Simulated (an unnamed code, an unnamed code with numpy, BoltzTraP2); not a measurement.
**MgO2: deformation potentials from strained cells**

What does a small strain do to the gap and valleys of MgO2? The cell was relaxed beforehand at this level; its volume lies 3.6 % under that of the starting entry.

Calculated with the unnamed code; DFT PBEsol, scalar-relativistic, plane waves, PAW.

Report form: the programs' logs are mostly left out.

## 1. Starting point

It takes space group R-3m (No. 166, trigonal). The conventional cell has a = 3.168 Å, b = 3.168 Å, c = 10.372 Å, α = 90.00°, β = 90.00°, γ = 120.00°. Nearest to Mg lie 6 O at 2.08 Å. Nearest to O lie 1 O at 1.47 Å and 3 Mg at 2.08 Å. Farther neighbours and most contacts between anions are not listed.

## 2. Tighter thresholds

The runs that follow take small differences, which need a base closer to rest than an ordinary relaxation gives.

File input.yaml:

```yaml
crystal:
  lattice:
    - [1.5838234684, 0.9144209058, 3.4573706119]
    - [-1.5838234684, 0.9144209058, 3.4573706119]
    - [0.0, -1.8288418116, 3.4573706119]
  atoms:
    - { symbol: Mg, position: [1.0, 0.0, 0.0] }
    - { symbol: O, position: [0.4291433724, 0.4291433724, 0.4291433724] }
    - { symbol: O, position: [0.5708566276, 0.5708566276, 0.5708566276] }
kpoints:
  mp_grid: { grid: [12, 12, 12] }
hamiltonian:
  xc: pbesol
scf:
  occupations: { method: fixed }
output:
  forces: true
  stress: true
  eigenvalues: true
relax:
  adjacent_minimum: "off"
  f_tol: 0.001
  max_steps: 60
  cell: { stress_tol: 0.01 }
```

Run with:

```
> dft run input.yaml --threads 2 --pin off --max-ram 5120MiB --backend cpu --events-out ev --progress --plain --runs-dir out
```

Run time: 8.3 s. Hardware: 2 threads of Arm Neoverse V1, shared host; peak memory 0.36 GiB.

Little changed from the start: no atom moved by 0.005 Å and no cell edge by 0.1 %.

Numbers from this step:

- free energy: -3033.6604 eV
- pressure: -0.008359 GPa
- energy per atom: -1011.2201 eV
- volume per atom: 10.01 Å³
- VBM k: -0.5, -0.5, -0.5
- CBM k: -0.5, -0.5, -0.5
- gap on the ground-state mesh: 2.477 eV
- direct gap on the ground-state mesh: 2.477 eV

## 3. Curvature at the band edges

Central differences along 13 directions give the curvature at each extremum. Two step lengths are used, which the caption names.

File input.yaml:

```yaml
crystal:
  lattice:
    - [1.5838047804, 0.9144101163, 3.45728309]
    - [-1.5838047804, 0.9144101163, 3.45728309]
    - [0.0, -1.8288202326, 3.45728309]
  atoms:
    - { symbol: Mg, position: [1.0, 0.0, 0.0] }
    - { symbol: O, position: [0.4291422587, 0.4291422587, 0.4291422587] }
    - { symbol: O, position: [0.5708577413, 0.5708577413, 0.5708577413] }
kpoints:
  mp_grid: { grid: [12, 12, 12] }
hamiltonian:
  xc: pbesol
scf:
  occupations: { method: gaussian, width: 0.01 }
  n_extra_bands: 9
output:
  eigenvalues: true
  eigenstates:
    kpoints:
      - [0.499995216, 0.499995216, 0.499995216]
      - [0.502011779, 0.497978653, 0.499995216]
      - [0.501159479, 0.501159479, 0.49766669]
      - [0.504397166, 0.504397166, 0.504397166]
      - [0.5022444, 0.499392549, 0.4983487]
      - [0.500597883, 0.497746033, 0.501641733]
      - [0.50453379, 0.501681939, 0.503107865]
      - [0.498308493, 0.495456643, 0.496882568]
      [... 98 more points cut here ...]
checkpoint:
  read: start.run
  write: ck
  compress: false
  write_wavefunctions: false
  write_every: 100000
```

Run time: 3.5 s. Hardware: 2 threads; peak memory 0.35 GiB; 6.7 s of CPU time.

Numbers from this step:

- gap: 2.477 eV
- least direct gap at the extrema: 2.477 eV

Principal masses from central differences at 0.008 and 0.03 1/Å; none where several bands meet, where no mass tensor could be fitted or where the gap at the point is too small for a parabola. Band extrema:

```
      band           point      k1      k2      k3  valleys in the zone  degeneracy  E - E_VBM (eV)  direct gap there (eV)  m1 (m_e)  m2 (m_e)  m3 (m_e)  DOS mass of one valley (m_e)  conductivity mass (m_e)  non-parabolicity (1/eV)
conduction               T     0.5     0.5     0.5                    1           1           2.477                  2.477     0.738     0.958     0.959                         0.878                    0.872                        -
   valence  (0.49,0.5,0.5)  0.4875  0.4982  0.4982                    6           1        -1.00e-4                   2.48         -         -         -                             -                        -                        -
```

The refined gap is 2.477 eV, within a few meV of the value on the ground-state mesh.

## 4. Strained cell: uniform, +0.5 %

Uniform scaling of the cell gives the volume potentials and the stiffness against it.

The cell differs from the one that the last finished run ended in (a 3.911 → 3.931 Å, b 3.911 → 3.931 Å, c 3.911 → 3.931 Å).

File input.yaml:

```yaml
crystal:
  lattice:
    - [1.5917238043, 0.9189821669, 3.4745695055]
    - [-1.5917238043, 0.9189821669, 3.4745695055]
    - [0.0, -1.8379643338, 3.4745695055]
  atoms:
    - { symbol: Mg, position: [1.0, 0.0, 0.0] }
    - { symbol: O, position: [0.4291422587, 0.4291422587, 0.4291422587] }
    - { symbol: O, position: [0.5708577413, 0.5708577413, 0.5708577413] }
kpoints:
  mp_grid: { grid: [9, 9, 9] }
hamiltonian:
  xc: pbesol
scf:
  occupations: { method: gaussian, width: 0.01 }
  n_extra_bands: 6
output:
  forces: true
  stress: true
  eigenvalues: true
  eigenstates:
    kpoints:
      - [0.5, 0.5, 0.5]
      - [-0.487487289, -0.498201908, -0.498201908]
      - [-0.498201908, -0.487487289, -0.498201908]
      - [-0.498201908, -0.498201908, -0.487487289]
  write_potential: true
  volumetric_format: npy
relax:
  adjacent_minimum: "off"
  f_tol: 0.002
  max_steps: 30
```

Wall time 5.2 s (2 threads); peak memory 0.32 GiB.

Hardly anything moved in the relaxation; the energy changed by under 0.2 meV an atom.

From the run's Fermi level; bands 1 to 11 are filled. Levels at the listed points:

```
     k1       k2       k3  band 9 (eV)  band 10 (eV)  band 11 (eV)  band 12 (eV)  band 13 (eV)  band 14 (eV)
    0.5      0.5      0.5       -5.224        -1.221        -1.221         1.186         3.628          8.25
-0.4875  -0.4982  -0.4982       -5.224        -1.225        -1.221         1.189         3.633         8.252
-0.4982  -0.4875  -0.4982       -5.224        -1.225        -1.221         1.189         3.633         8.252
-0.4982  -0.4982  -0.4875       -5.224        -1.225        -1.221         1.189         3.633         8.252
```

The pressure is -1.96 GPa.

## 5. Strained cell: uniform, -0.5 %

The opposite sign, so that central differences cancel the even orders.

The cell differs from the one that the last finished run ended in (a 3.931 → 3.892 Å, b 3.931 → 3.892 Å, c 3.931 → 3.892 Å).

Changes to input.yaml since step 4:

```diff
@@ -2,5 +2,5 @@
   lattice:
-    - [1.5917238043, 0.9189821669, 3.4745695055]
-    - [-1.5917238043, 0.9189821669, 3.4745695055]
-    - [0.0, -1.8379643338, 3.4745695055]
+    - [1.5758857565, 0.9098380657, 3.4399966746]
+    - [-1.5758857565, 0.9098380657, 3.4399966746]
+    - [0.0, -1.8196761315, 3.4399966746]
   atoms:
```

Elapsed: 5.1 s, on 2 threads; peak memory 0.32 GiB; 9.6 s of CPU time.

Hardly anything moved in the relaxation; the energy changed by under 0.2 meV an atom.

From the run's Fermi level; bands 1 to 11 are filled. Levels at the listed points:

```
     k1       k2       k3  band 9 (eV)  band 10 (eV)  band 11 (eV)  band 12 (eV)  band 13 (eV)  band 14 (eV)
    0.5      0.5      0.5       -5.396        -1.289        -1.289         1.262         3.596         8.492
-0.4875  -0.4982  -0.4982       -5.396        -1.293        -1.289         1.264         3.601         8.493
-0.4982  -0.4875  -0.4982       -5.396        -1.293        -1.289         1.264         3.601         8.493
-0.4982  -0.4982  -0.4875       -5.396        -1.293        -1.289         1.264         3.601         8.493
```

The pressure is 2.08 GPa.

## 6. Strained cell: along x, +0.5 %

A stretch along x gives the potentials and stresses for that axis.

Changes to input.yaml since step 5:

```diff
@@ -2,5 +2,5 @@
   lattice:
-    - [1.5758857565, 0.9098380657, 3.4399966746]
-    - [-1.5758857565, 0.9098380657, 3.4399966746]
-    - [0.0, -1.8196761315, 3.4399966746]
+    - [1.5917238043, 0.9144101163, 3.45728309]
+    - [-1.5917238043, 0.9144101163, 3.45728309]
+    - [0.0, -1.8288202326, 3.45728309]
   atoms:
```

Wall time 12 s (2 threads); peak memory 0.37 GiB; 23 s of CPU time.

No atom moved by 0.005 Å in the relaxation.

From the run's Fermi level; bands 1 to 11 are filled. Levels at the listed points:

```
     k1       k2       k3  band 9 (eV)  band 10 (eV)  band 11 (eV)  band 12 (eV)  band 13 (eV)  band 14 (eV)
    0.5      0.5      0.5       -5.295        -1.271        -1.243         1.216         3.586         8.325
-0.4875  -0.4982  -0.4982       -5.296        -1.275        -1.244         1.219         3.591         8.327
-0.4982  -0.4875  -0.4982       -5.296        -1.275        -1.244         1.219         3.591         8.327
-0.4982  -0.4982  -0.4875       -5.297        -1.272        -1.248         1.219         3.591         8.327
```

## 7. Strained cell: along x, -0.5 %

Changes to input.yaml since step 6:

```diff
@@ -2,4 +2,4 @@
   lattice:
-    - [1.5917238043, 0.9144101163, 3.45728309]
-    - [-1.5917238043, 0.9144101163, 3.45728309]
+    - [1.5758857565, 0.9144101163, 3.45728309]
+    - [-1.5758857565, 0.9144101163, 3.45728309]
     - [0.0, -1.8288202326, 3.45728309]
```

Elapsed: 12 s, on 2 threads; peak memory 0.37 GiB.

Hardly anything moved in the relaxation; the energy changed by under 0.2 meV an atom.

From the run's Fermi level; bands 1 to 11 are filled. Levels at the listed points:

```
     k1       k2       k3  band 9 (eV)  band 10 (eV)  band 11 (eV)  band 12 (eV)  band 13 (eV)  band 14 (eV)
    0.5      0.5      0.5       -5.316        -1.277        -1.249         1.218         3.628           8.4
-0.4875  -0.4982  -0.4982       -5.318        -1.278        -1.252         1.221         3.633         8.402
-0.4982  -0.4875  -0.4982       -5.318        -1.278        -1.252         1.221         3.633         8.402
-0.4982  -0.4982  -0.4875       -5.317        -1.281        -1.249         1.221         3.633         8.402
```

## 8. Strained cell: along z, +0.5 %

A stretch along z gives the potentials and stresses for that axis.

Changes to input.yaml since step 7:

```diff
@@ -2,5 +2,5 @@
   lattice:
-    - [1.5758857565, 0.9144101163, 3.45728309]
-    - [-1.5758857565, 0.9144101163, 3.45728309]
-    - [0.0, -1.8288202326, 3.45728309]
+    - [1.5838047804, 0.9144101163, 3.4745695055]
+    - [-1.5838047804, 0.9144101163, 3.4745695055]
+    - [0.0, -1.8288202326, 3.4745695055]
   atoms:
```

Wall time 5.5 s (2 threads); peak memory 0.32 GiB.

From the run's Fermi level; bands 1 to 11 are filled. Levels at the listed points:

```
     k1       k2       k3  band 9 (eV)  band 10 (eV)  band 11 (eV)  band 12 (eV)  band 13 (eV)  band 14 (eV)
    0.5      0.5      0.5        -5.24        -1.223        -1.223         1.189         3.673         8.326
-0.4875  -0.4982  -0.4982       -5.241        -1.228        -1.223         1.192         3.678         8.328
-0.4982  -0.4875  -0.4982       -5.241        -1.228        -1.223         1.192         3.678         8.328
-0.4982  -0.4982  -0.4875       -5.241        -1.228        -1.223         1.192         3.678         8.328
```

## 9. Strained cell: along z, -0.5 %

The same strain reversed: the difference of the two runs gives the linear term.

Changes to input.yaml since step 8:

```diff
@@ -2,5 +2,5 @@
   lattice:
-    - [1.5838047804, 0.9144101163, 3.4745695055]
-    - [-1.5838047804, 0.9144101163, 3.4745695055]
-    - [0.0, -1.8288202326, 3.4745695055]
+    - [1.5838047804, 0.9144101163, 3.4399966746]
+    - [-1.5838047804, 0.9144101163, 3.4399966746]
+    - [0.0, -1.8288202326, 3.4399966746]
   atoms:
```

Elapsed: 5.5 s, on 2 threads; peak memory 0.32 GiB; 10 s of CPU time.

From the run's Fermi level; bands 1 to 11 are filled. Levels at the listed points:

```
     k1       k2       k3  band 9 (eV)  band 10 (eV)  band 11 (eV)  band 12 (eV)  band 13 (eV)  band 14 (eV)
    0.5      0.5      0.5       -5.375        -1.284        -1.284         1.258         3.551         8.413
-0.4875  -0.4982  -0.4982       -5.376        -1.289        -1.284         1.261         3.557         8.415
-0.4982  -0.4875  -0.4982       -5.376        -1.289        -1.284         1.261         3.557         8.415
-0.4982  -0.4982  -0.4875       -5.376        -1.289        -1.284         1.261         3.557         8.415
```

## 10. Deformation potentials

Levels of different cells share no zero. Differences between bands need none; single edges are taken against the potential at the nuclei and a deep semicore band.

This step: DFT PBEsol, scalar-relativistic, plane waves, PAW (unnamed code with numpy post-processing).

This step gave:

```
conduction volume potential             : -1.482 eV, from the deepest semicore band
valence volume potential                : 3.313 eV, from the deepest semicore band
longitudinal constants                  : 193.3, 193.3, 375 GPa, along x, y and z of the run's Cartesian frame, ions relaxed
modulus for uniform scaling (Voigt)     : 134.8 GPa
bulk modulus                            : 127.9 GPa
volume deformation potential of the gap : -4.795 eV, dE_gap/dlnV
```

Central differences at +-0.005; hydro per unit volume strain; mean over a degenerate set; potential at the nuclei: smooth potential under a Gaussian of 0.2 Å, mean over atoms; neither reference gives absolute potentials; axial rows are left out, since a level close to the edge can cross it under strain. Deformation, by row:

```
strain        band           point  kx (Å⁻¹)  ky (Å⁻¹)  kz (Å⁻¹)  dE/d(strain), from the electrostatic potential at the nuclei (eV)  the same from the deepest semicore band (eV)  lowest branch less the mean (eV)  highest branch less the mean (eV)
 hydro  conduction               T         0         0    -0.909                                                             -4.687                                        -1.482                                 -                                  -
 hydro     valence  (0.49,0.5,0.5)     0.021     0.012    -0.899                                                              0.108                                         3.313                                 -                                  -
```

One per cent more volume, by uniform scaling, moves the gap of 2.48 eV by -48 meV.

## 11. Results

- conduction volume potential: -1.482 eV, from the deepest semicore band
- valence volume potential: 3.313 eV, from the deepest semicore band
- longitudinal constants: 193.3, 193.3, 375 GPa, along x, y and z of the run's Cartesian frame, ions relaxed
- modulus for uniform scaling (Voigt): 134.8 GPa
- bulk modulus: 127.9 GPa
- volume deformation potential of the gap: -4.795 eV, dE_gap/dlnV

What this shows: The gap changes by -4.79 eV per unit of uniform volume strain; no pressure coefficient is given, since the simple scheme used here fails for monoclinic and triclinic cells, for very soft cells and where levels near the edge can cross. Uniform shrinking of the cell opens the gap. Differences between bands need no reference. Shifts of a single edge depend on the reference, and neither one used here is absolute. Heavy hole masses rest on level differences of a few meV, which the changing plane-wave count disturbs at this cutoff; they can be off by a quarter.

[Launcher and loader lines and one remark on files are left out of these logs.]

[Logs are printed without paths, hosts, clocks, repeated set-up lines and the standing remarks that a program may print on its own settings, such as how far it seeks lower states.]

[Hosts, paths, dates, database ids (printed as entryN), source tags and the programs' standing remarks are cut or masked in the printed files.]
